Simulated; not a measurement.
# Charge state −1 of Ca_Mg in MgO (Fm-3m), part 2 of 2

One charge state (−1) of a substitutional impurity in MgO (Fm-3m), run in a cell of 54 host atoms with 1 Mg taken out and 1 Ca put in.

Plane-wave PAW DFT, r2SCAN; relaxation and single points of a defect supercell at fixed charge in a uniform background.

So far: Set-up; Relaxing the atoms, r2SCAN.

## 3. Levels and charges at this geometry

Level of this step: plane-wave PAW DFT, r2SCAN; single point of a charged defect supercell on the structure relaxed with r2SCAN; PAW set soft_1.

Defect states can disperse in a cell of this size, so the energy is taken again at a 2×2×2 shifted mesh, on the relaxed structure. This run also reports how far each state near the gap is spread, and the spin density at the nuclei.

The sampling is now a 2×2×2 shifted mesh.

The input, qm1_M1.point/input.yaml:

```yaml
crystal:
  checkpoint: "../qm1_M1.relax.run"
  host: checkpoint
total_charge: -1
basis:
  ecutwfc: 500
  xc_grid: 2
hamiltonian:
  xc: r2scan
  pseudopotentials: { kind: paw, paw: { folder: soft_1 } }
kpoints:
  mp_grid: { grid: [2, 2, 2], shift: [0.5, 0.5, 0.5] }
magnetization:
  spin_polarized: true
  initial_magnetization: 1
  spin_locking: { lock_magnetization: hard }
scf:
  occupations: { method: fermi_dirac, width: 0.01 }
  max_iter: 100
output:
  forces: true
  eigenvalues: true
  charged_corrections:
    epsilon: 3.24
    static_epsilon: 10.37
    defect_position: [0.666667, 0.666667, 0.333333]
  eigenstates: { localisation: true }
  populations: true
  efg: {}
  band_densities: [{ bands: [v1, v1] }, { bands: [c1, c1] }]
  write_density: true
  write_potential: true
  volumetric_format: npy
checkpoint:
  read: "../qm1_M1.relax.run"
  write: "../qm1_M1.point.run"
  compress: false
  write_wavefunctions: false
  write_every: 100000
```

Launch:

```console
> dft run input.yaml --threads 4 --pin off --max-ram 7536MiB --backend cpu --events-out ev --progress --plain --runs-dir out
```

Numbers of over 12 decimals in the logs are rounded to 6 here.

What it wrote:

```text
[...]
Warning: at least one further symmetry operation maps every atom of the structure, as the run holds it, onto an atom to within 4.02e-5 (fractional), and is not used: no operation is sought that the atoms, as the run holds them, miss by more than 2.00e-5, [...]
[...]
crystal.checkpoint: the structure is that of <dir>, a `relax` run, at its step 4: its result, under r2scan at a charge of -1 e; 54 atoms read, 0 with a starting moment; crystal.structure_sha256 for this input is
[...]
Crystal: 54 atoms, lattice volume = 502.776 Å³
Basis set: ecut = 500 eV, 12675 PW (Γ), exchange–correlation on 144×144×144 points (8 copies of the dense FFT grid, shifted against one another)
Bands: 271, of which v1, the nominal top of the filled ones, is band 217 counted from 1 (216 counted from 0)
Symmetry: 1 space group operations
[...]
k-points: 4 of 8 (time reversal used)
[...]
Stability of the state it starts from, as read at its close in the collinear treatment: not read, because the mixer in use, unlike msr1, does not test its closes by its own steps (another_mixer); its run was given moments
Starting moments: Σ|m| = 1 μB on 54 of 54 sites; this step starts from the density that it was given
[...]
SCF iter   8: F=-67334.599583 eV  HF=-67334.599583 eV  |F-HF|=6.18e-9  |Δ(HF+E_count)|=   3.04e-7  Δρ=1.25e-6 (↑1.23e-6 ↓1.25e-6)  dr2=1.74e-8  dr2_τ=5.10e-10  dr2_m=3.20e-10  M=1.000 μB ∫|m|=1.014 μB  ethr=2.31e-11  ⟨swp⟩=11.5  Hψ=12897  notcnv=0
SCF 1 converged in 8 iterations: F = -67334.599583 eV  dr2 = 1.74e-8
[...]
this state was not tested for a lower state beside it, because the mixer in use, unlike msr1, does not test its closes by its own steps (another_mixer; see scf.mixing.algorithm and scf.lower_state_search)
SCF converged after 8 iterations
Magnetization: 1.0000 μB (217.0000 up, 216.0000 down)
Absolute magnetization: 1.0145 μB (∫|ρ↑−ρ↓|, with the PAW one-centre terms)
[...]
Per-site moments (μB) at R_I (Å): [(0.00389818, 0.830544), (0.011410, 0.859942), (0.00597339, 0.866981), [... 51 left out ...]
Free energy (F): -67334.599583 eV
[...]
Internal energy: -67334.599583 eV  (E = F + TS)
E sigma→0 (E₀):  -67334.599583 eV
Fermi energy:    14.505721 (↑ 15.252588, ↓ 10.973834) eV
[...]
--- Forces (eV/Å), atoms counted from 1 ---
  atom   1  Mg    -0.00246517    -0.00223010    -0.00260820
  atom   2  O     -0.00332253    -0.00320241    -0.00142370
  [... 25 atoms left out ...]
  atom  28  O     -0.01192084    -0.01123759    -0.00991299
  [... 3 atoms left out ...]
  atom  32  O     -0.01152177    -0.01048265    -0.01078208
  [... 1 atom left out ...]
  atom  34  O      0.00940352     0.01054511     0.01176207
  atom  35  Mg     0.00030169     0.00014996    -0.00115509
  [... 8 atoms left out ...]
  atom  44  O     -0.01026278    -0.01109406    -0.01072622
  [... 1 atom left out ...]
  atom  46  O      0.01072719     0.01058771     0.01154902
  atom  47  Mg     0.00026076     0.00161676    -0.00050333
  [... 2 atoms left out ...]
  atom  50  O      0.01102338     0.01106811     0.00975863
  atom  51  Ca     0.00057009    -0.00002806    -0.00075054
  [... 1 atom left out ...]
  atom  53  Mg    -0.00445284    -0.00538991     0.00194572
  [... 1 atom left out ...]
  max |Σ_I F_I| component: 1.25e-2 eV/Å
--- PAW observables at the nuclei: V_zz in 10²¹ V/m², potentials from the cell's mean, atoms counted from 1 ---
  [... 54 lines on atoms farther from the defect left out ...]
  atom  28  O  V_zz =    -2.582812   η = 0.0245   by run symmetry: allowed
            electrostatic potential = -624.729862 V   contact ρ = 2154.164072 e/Å³   contact ρ_s (e/Å³): all electrons +0.763495, valence +0.741195
  [... 6 lines on atoms farther from the defect left out ...]
  atom  32  O  V_zz =    -2.583226   η = 0.0245   by run symmetry: allowed
[...]
atom  34  O  V_zz =    -2.583920   η = 0.0244   by run symmetry: allowed
[...]
atom  35  Mg V_zz =    +0.218145   η = 0.9894   by run symmetry: allowed
[...]
atom  44  O  V_zz =    -2.582597   η = 0.0242   by run symmetry: allowed
[...]
atom  46  O  V_zz =    -2.583257   η = 0.0247   by run symmetry: allowed
[...]
atom  47  Mg V_zz =    +0.217609   η = 0.9962   by run symmetry: allowed
[...]
atom  50  O  V_zz =    -2.583254   η = 0.0243   by run symmetry: allowed
[...]
atom  51  Ca V_zz =    +0.081787   η = 0.0144   by run symmetry: allowed
[...]
atom  53  Mg V_zz =    +0.246651   η = 0.7988   by run symmetry: allowed
[...]
--- Charged-cell corrections in eV (Makov–Payne, q = -1.000 e, ε = 3.240 of the electrons, 10.370 with the ions) ---
[...]
E_corr1          = +0.807157  (monopole, q²α_M/2εL)
  F Makov-Payne    = n/a  (the rows are of the electrons' constant alone; dft place-levels tells what screens the charge)
[...]
--- Band table (eV; the first three rows and the last of 8) ---
[...]
[... further k-points left out ...]
--- Löwdin populations: 54 sites ---
  site symbol       q [e]    m [muB]
     0     Mg      8.4543     0.0189
     1      O      7.4393     0.0148
  [... 25 atoms left out ...]
    27      O      7.4293     0.0137
  [... 3 atoms left out ...]
    31      O      7.4292     0.0137
  [... 1 atom left out ...]
    33      O      7.4292     0.0137
    34     Mg      8.4591     0.0213
  [... 8 atoms left out ...]
    43      O      7.4293     0.0137
  [... 1 atom left out ...]
    45      O      7.4293     0.0137
    46     Mg      8.4591     0.0213
  [... 2 atoms left out ...]
    49      O      7.4293     0.0137
    50     Ca      8.3436     0.0266
  [... 1 atom left out ...]
    52     Mg      8.4592     0.0212
  [... 1 atom left out ...]
  spilling = 0.009141 (of n_electrons = 433.000000)
--- Band densities, each state counted as filled ---
  window                                       electrons  max residual (eV)  cut levels
  bands: [v1, v1]                    1.000000 + 1.000000             1.9e-4           0
  bands: [c1, c1]                    1.000000 + 1.000000             2.5e-4           0
```

Run time: 2.5 min. Hardware: 4 threads of Arm Neoverse V1, shared host; peak memory 3.9 GiB; 9.7 min of CPU time.

Under r2SCAN at a 2×2×2 shifted mesh the largest force component on this structure is 0.01 eV/Å.

States next to the filling edge at the first k-point, on the run's own zero (eigenstates.tsv). The participation number counts the atoms that a state is spread over, of 54; bands count from 0.

```tsv
spin	band	energy (eV)	occupation	participation	largest share on	share
down	210	7.371	1.00	21.2	O32	0.09
down	211	7.471	1.00	28.5	O32	0.05
down	212	7.529	1.00	30.6	O26	0.04
down	213	7.529	1.00	30.6	O26	0.04
down	214	7.856	1.00	29.0	O34	0.05
down	215	7.856	1.00	29.0	O32	0.05
down	216	14.085	0.00	53.5	O26	0.02
down	217	15.910	0.00	6.6	Ca51	0.37
down	218	15.984	0.00	3.5	Ca51	0.53
down	219	15.984	0.00	3.5	Ca51	0.53
down	220	16.040	0.00	29.8	Ca51	0.13
up	211	7.444	1.00	28.3	O32	0.05
up	212	7.498	1.00	30.6	O26	0.04
up	213	7.498	1.00	30.6	O26	0.04
up	214	7.826	1.00	28.9	O34	0.05
up	215	7.826	1.00	28.9	O32	0.05
up	216	13.998	1.00	53.5	O26	0.02
up	217	15.856	0.00	9.4	Ca51	0.31
up	218	15.945	0.00	3.5	Ca51	0.52
up	219	15.945	0.00	3.5	Ca51	0.52
up	220	15.967	0.00	19.4	Ca51	0.19
up	221	16.571	0.00	49.3	O6	0.05
```

Valence electrons by atom (Löwdin), nearest atoms first, with the excess over far atoms of the same element, which can also hold differences between inequivalent host sites (the log counts sites from 0):

```tsv
atom	distance from the centre (Å)	electrons	excess
Ca51	0.00	8.344	-
O34	2.21	7.429	-0.010
O28	2.21	7.429	-0.010
O46	2.21	7.429	-0.010
O32	2.21	7.429	-0.010
O50	2.21	7.429	-0.010
O44	2.21	7.429	-0.010
Mg35	3.00	8.459	0.001
```

The atoms' spheres hold 0.45 of the 1 μB, none over 0.02 μB.

Contact couplings A = (2/3) μ0 ge μB gN μN ρs / (2S h), for each element's most abundant magnetic isotope:

```tsv
atom	isotope	distance from the centre (Å)	contact spin density (e/Å³)	A (MHz)
O52	17O	3.64	0.987	-88.7
O26	17O	3.64	0.987	-88.7
O20	17O	3.64	0.983	-88.3
O8	17O	3.64	0.983	-88.3
O40	17O	3.64	0.983	-88.3
O54	17O	3.64	0.983	-88.3
O16	17O	3.64	0.983	-88.3
O30	17O	3.64	0.983	-88.3
O6	17O	6.31	0.961	-86.3
O12	17O	4.70	0.880	-79.0
```

Spin density in the ac plane at fractional y = 0.667, through the centre, with atoms of Mg and Ca within 0.45 Å of it.

Ten even steps from '_' (0.11 × 1e-3 e/Å³) to '@' (2.96 × 1e-3 e/Å³), each cell a mean:
```
++====##**##**========####****====++--**##****++--
====++####******====++####******++====****++++**++
****##%%##******##**##%%%%******####**####**++++**
######%%%%####**##****######################**++**
##****##%%%%####****++++**##########****##%%######
**##****##%%**++++**++++++##**++++********####**++
==++##**####==--====********++--====******####==--
**==**####**====**==++######**--++++==****##**==++
++--++##****++====--++%%%%%%%%**==----++******++==
====++##**++++**++==**@@%%####%%##++++**##++++**++
######%%**++++**##%%@@@@%%****##%%%%%%@@%%**++++**
######%%##**++**##%%%%%%##++====**##%%@@@@%%**++**
******############%%##**++--::..::==**##%%@@%%##**
++******####**++**%%##**==::______..--++##@@%%**++
--++****####==----++%%##==::__--++..__--**%%%%++--
**==**######++==**==##%%**--__==@@##....==##%%++==
==--==######**====--++%%%%++::__++%%==__--++%%##==
==--++####******==--++@@@@**==..__....__::==**%%##
##****####**********##@@@@%%**==::..__..--==**##%%
##****########********##%%@@%%##**==----==**##%%%%
##**++++##%%%%####**++++##@@@@@@%%##++++**%%@@@@%%
****++++**##**++****++++**########%%%%**##%%@@##**
==++**++**##==----==**++++**++----++##%%##%%%%++--
**--++****##++==**==++##****++--++====##%%%%##====
```
Columns run along a (8.9 Å), rows up along c (8.9 Å). Atoms in or near the plane, at fractional coordinates: Mg at (0.00, 0.00), Mg at (0.00, 0.33), Mg at (0.00, 0.67), Mg at (0.33, 0.00), Mg at (0.33, 0.33), Mg at (0.33, 0.67), Mg at (0.67, 0.00), Ca at (0.67, 0.33), Mg at (0.67, 0.67).

Electrostatic potential energy in the ac plane at fractional y = 0.667, through the centre, with atoms of Mg and Ca within 0.45 Å of it. With pseudopotentials it is smooth inside the atoms' cores, unlike the true potential.

Ten even steps from '_' (-76 eV) to '@' (12 eV), each cell a mean:
```
__..**@@@@@@%%++..__++%%@@@@@@**..__--%%@@@@@@%%--
++==##@@@@@@@@%%**==**%%@@@@@@@@##==++%%@@@@@@@@%%
@@%%%%@@@@@@@@@@@@%%%%@@@@@@@@@@@@%%%%@@@@@@@@@@@@
@@@@@@@@@@@@@@@@@@@@@@@@@@@@@@@@@@@@@@@@@@@@@@@@@@
@@@@@@@@@@@@@@@@@@@@@@@@@@@@@@@@@@@@@@@@@@@@@@@@@@
%%@@@@@@@@@@##**##@@@@@@@@@@%%####%%@@@@@@@@@@####
--##@@@@@@@@++::::**@@@@@@@@##--..==%%@@@@@@%%++::
__--%%@@@@@@**..__..##@@@@@@%%--____==%%@@@@%%++__
__..**@@@@@@%%++..__++%%@@@@@@##::__--%%@@@@@@%%--
++++##@@@@@@@@%%**++##@@@@@@@@@@##++**%%@@@@@@@@%%
@@%%@@@@@@@@@@@@@@%%@@@@@@@@@@@@@@@@%%@@@@@@@@@@@@
@@@@@@@@@@@@@@@@@@@@@@@@@@@@@@@@@@@@@@@@@@@@@@@@@@
@@@@@@@@@@@@@@@@@@@@@@@@@@@@@@@@@@@@@@@@@@@@@@@@@@
%%@@@@@@@@@@%%##%%@@@@@@@@@@%%**##%%@@@@@@@@@@####
--##@@@@@@@@**::::**@@@@@@@@##==--++##@@@@@@%%++::
__--##@@@@@@**..__..##@@@@@@##--....++%%@@@@@@++__
__..**@@@@@@%%==____++%%@@@@@@**--..--##@@@@@@%%--
++++##@@@@@@@@%%**==**@@@@@@@@%%**++++##@@@@@@@@%%
@@%%@@@@@@@@@@@@@@%%%%@@@@@@@@@@@@%%%%%%@@@@@@@@@@
@@@@@@@@@@@@@@@@@@@@@@@@@@@@@@@@@@@@@@@@@@@@@@@@@@
@@@@@@@@@@@@@@@@@@@@@@@@@@@@@@@@@@@@@@@@@@@@@@@@@@
%%@@@@@@@@@@%%##%%@@@@@@@@@@%%####@@@@@@@@@@@@%%##
==##@@@@@@@@**::::**@@@@@@@@##--::++%%@@@@@@%%++::
__--%%@@@@@@**..__..##@@@@@@%%::____++@@@@@@@@++__
```
Columns run along a (8.9 Å; values clipped at the 3rd and 97th percentile), rows up along c (8.9 Å). Atoms in or near the plane, at fractional coordinates: Mg at (0.00, 0.00), Mg at (0.00, 0.33), Mg at (0.00, 0.67), Mg at (0.33, 0.00), Mg at (0.33, 0.33), Mg at (0.33, 0.67), Mg at (0.67, 0.00), Ca at (0.67, 0.33), Mg at (0.67, 0.67).

Valence density in the ac plane at fractional y = 0.667, through the centre, with atoms of Mg and Ca within 0.45 Å of it. It is the smooth field of the valence electrons, not physical close to the nuclei.

Ten steps, logarithmic in the rise over the least value, from '0' (0 e/Å³) to '9' (25 e/Å³), each cell a mean:
```
9830000588400003896100016
5520000045300000354100001
0000000000000000000000000
0000000000000000000000000
0000000000000000000000000
1000001320000002210000012
6200004774000016861000057
9710003898200006995000059
9730000588400003786100016
4520000035200000244000001
0000000000000000000000000
0000000000000000000000000
0000000000000011100000000
1000001210000124320000012
6300004773000135653000047
9720003898200036765200049
9830000688400014666300016
4520000145200001455300001
0000000000000000122100000
0000000000000000000000000
0000000000000000000000000
1000001210000002200000012
6200003774000016751000047
9710003898200007995000059
```
Columns run along a (8.9 Å), rows up along c (8.9 Å). Atoms in or near the plane, at fractional coordinates: Mg at (0.00, 0.00), Mg at (0.00, 0.33), Mg at (0.00, 0.67), Mg at (0.33, 0.00), Mg at (0.33, 0.33), Mg at (0.33, 0.67), Mg at (0.67, 0.00), Ca at (0.67, 0.33), Mg at (0.67, 0.67).

From the caveats of place-levels on the r2SCAN run of this state at a 2×2×2 shifted mesh, each cut to its opening words:

- charge −1 (1 μB): it parts from the run at its places by a charge that spreads by about 3.5 Å along one vector (1.3 Å or more is wide), by its potential at epsilon 3.24, taken [...]
- charge −1 (1 μB): a band-filling correction moves a carrier to the host's band edge, which changes its energy by -1.289 eV
- charge −1 (1 μB): its alignment with the host at atomic sites is doubtful: the cell is too small to show whether the defect's potential has decayed: take a larger one
- charge −1 (1 μB): its moments are held at its close (magnetization.spin_locking), by a field of 0.421 eV a Bohr magneton, and its energy and levels are of the state that this [...]
- charge −1 (1 μB): flagged: stability check not made

## 4. What came out

```yaml
charge: −1
total_moment: 1.00 μB, locked in the input
energy_gained_in_the_first_finished_relaxation_of_this_state_as_set_up: 1.57 eV, from the randomly displaced start
largest_displacement_from_the_ideal_sites: 0.10 Å
neighbours_of_ca51: O 2.21, O 2.21, O 2.21, O 2.21, O 2.21, O 2.21 Å
move_of_ca51_off_its_site: 0.00 Å
states_at_the_filling_edge: highest filled above lowest empty
```

**Reading.** At charge −1 the cell relaxes by 1.57 eV from its start (a figure that depends in part on that start) in its first finished relaxation; after the last one (r2SCAN) atoms stand up to 0.10 Å from the ideal sites. place-levels (r2SCAN) holds charge −1 at 1 μB, and puts (0/−1) at 5.72 eV (with band filling) above the valence top, with a gap of 5.68 eV. The energy fell by 1.565 eV from the randomly displaced start; against the sites as typed, O34 ends farthest off, by 0.10 Å, once the mean shift is taken out. Against a neutral run at the same places, place-levels reads the difference in charge as wide (3.52 Å where it is widest against the cell, wide from 1.26 Å); the carrier so read can be that of either run. Under r2SCAN at a 2×2×2 shifted mesh, the highest filled level lies above the lowest empty one, over k-points or spin channels, under a smearing of 0.01 eV. Under r2SCAN at a 2×2×2 shifted mesh, the place-levels run that reads this state adds a band-filling term of -1.29 eV, which it does where it finds carriers beyond a band edge of the host. Under r2SCAN the spin or a carrier reads as spread out; as far as it is, those hyperfine couplings shrink as the cell grows and aren't those of a centre alone. Limits: the images are only 8.9 Å apart; r2SCAN makes the gap too small and tends to spread out bound carriers.

[Logs are printed without paths, hosts, clocks, repeated set-up lines and the standing remarks that a program may print on its own settings, such as how far it seeks lower states.]

[Hosts, paths, dates, database ids (printed as entryN), source tags and the programs' standing remarks are cut or masked in the printed files.]

[A defect's name tells the site on which it was built; relaxed atoms can leave that site.]

[For some hosts the program warned that the k-mesh of the response run may be too coarse for force constants and the static dielectric constant; such warnings are not shown here.]
